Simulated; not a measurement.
Planning a run of the program on GeAs (P-1). The input:

```yaml
crystal:
  lattice:
    - [3.8099604297, 0.0013895143, -0.0012181278]
    - [1.9021474516, 7.4185884251, -0.3943157381]
    - [0.0023216852, 1.871139159, 9.1323756403]
  atoms:
    - { symbol: Ge, position: [0.2510184638, 0.4978583455, 0.214935365] }
    - { symbol: Ge, position: [0.7489815362, 0.5021416545, 0.785064635] }
    - { symbol: Ge, position: [0.3758913741, 0.2482705906, 0.0734263813] }
    - { symbol: Ge, position: [0.6241086259, 0.7517294094, 0.9265736187] }
    - { symbol: Ge, position: [0.9307196221, 0.1385984072, 0.4108530932] }
    - { symbol: Ge, position: [0.0692803779, 0.8614015928, 0.5891469068] }
    - { symbol: As, position: [0.6460427906, 0.7077281738, 0.1913316215] }
    - { symbol: As, position: [0.3539572094, 0.2922718262, 0.8086683785] }
    - { symbol: As, position: [0.9729924268, 0.0541104593, 0.1624128965] }
    - { symbol: As, position: [0.0270075732, 0.9458895407, 0.8375871035] }
    - { symbol: As, position: [0.3346671194, 0.3307145446, 0.4607482991] }
    - { symbol: As, position: [0.6653328806, 0.6692854554, 0.5392517009] }
kpoints:
  mp_grid: { grid: [4, 4, 2] }
  band_path:
    path:
      - [0.0, 0.0, 0.0]
      - [0.5, 0.0, 0.0]
      - [0.0, 0.0, 0.5]
      - [0.0, -0.5, 0.0]
      - [-0.5, -0.5, -0.5]
      - [0.0, -0.5, -0.5]
      - [-0.5, -0.5, 0.0]
      - [0.5, 0.0, -0.5]
    npoints: 1
hamiltonian:
  xc: hf
scf:
  occupations: { method: fixed }
  n_extra_bands: 8
output:
  eigenvalues: true
```

```sh
dft run input.yaml --threads 3 --pin off --max-ram 92160MiB --backend cuda --events-out ev --progress --plain --runs-dir out --devices 1 --max-vram 13GiB
```

Question: How long will it take on 1 × NVIDIA H100 80GB HBM3 (shared by 6 runs) with 3 threads of AMD EPYC 7R13 (Zen 3), shared host, and how much memory?

It took 1.8 min; on shared hardware allow 53 s to 3.5 min. Peak host memory was 2.2 GiB. The sizes that set the cost: 5125 plane waves a state, 20 irreducible k points and 26 SCF cycles.

Exact exchange couples every pair of k points and filled bands, so it costs far more than a semilocal run.

[Paths, hosts, dates, memory and timing lines, banners, echoed tables and standing remarks are left out of the program output.]

[Logs are printed without paths, hosts, clocks, repeated set-up lines and the standing remarks that a program may print on its own settings, such as how far it seeks lower states.]

[Runs of the session that timed out or met a known fault of the program may be left out.]

[Cells called generated may have been cut or substituted from an entry of the Crystallography Open Database or the Materials Project.]

[Hosts, paths, dates, database ids (printed as entryN), source tags and the programs' standing remarks are cut or masked in the printed files.]
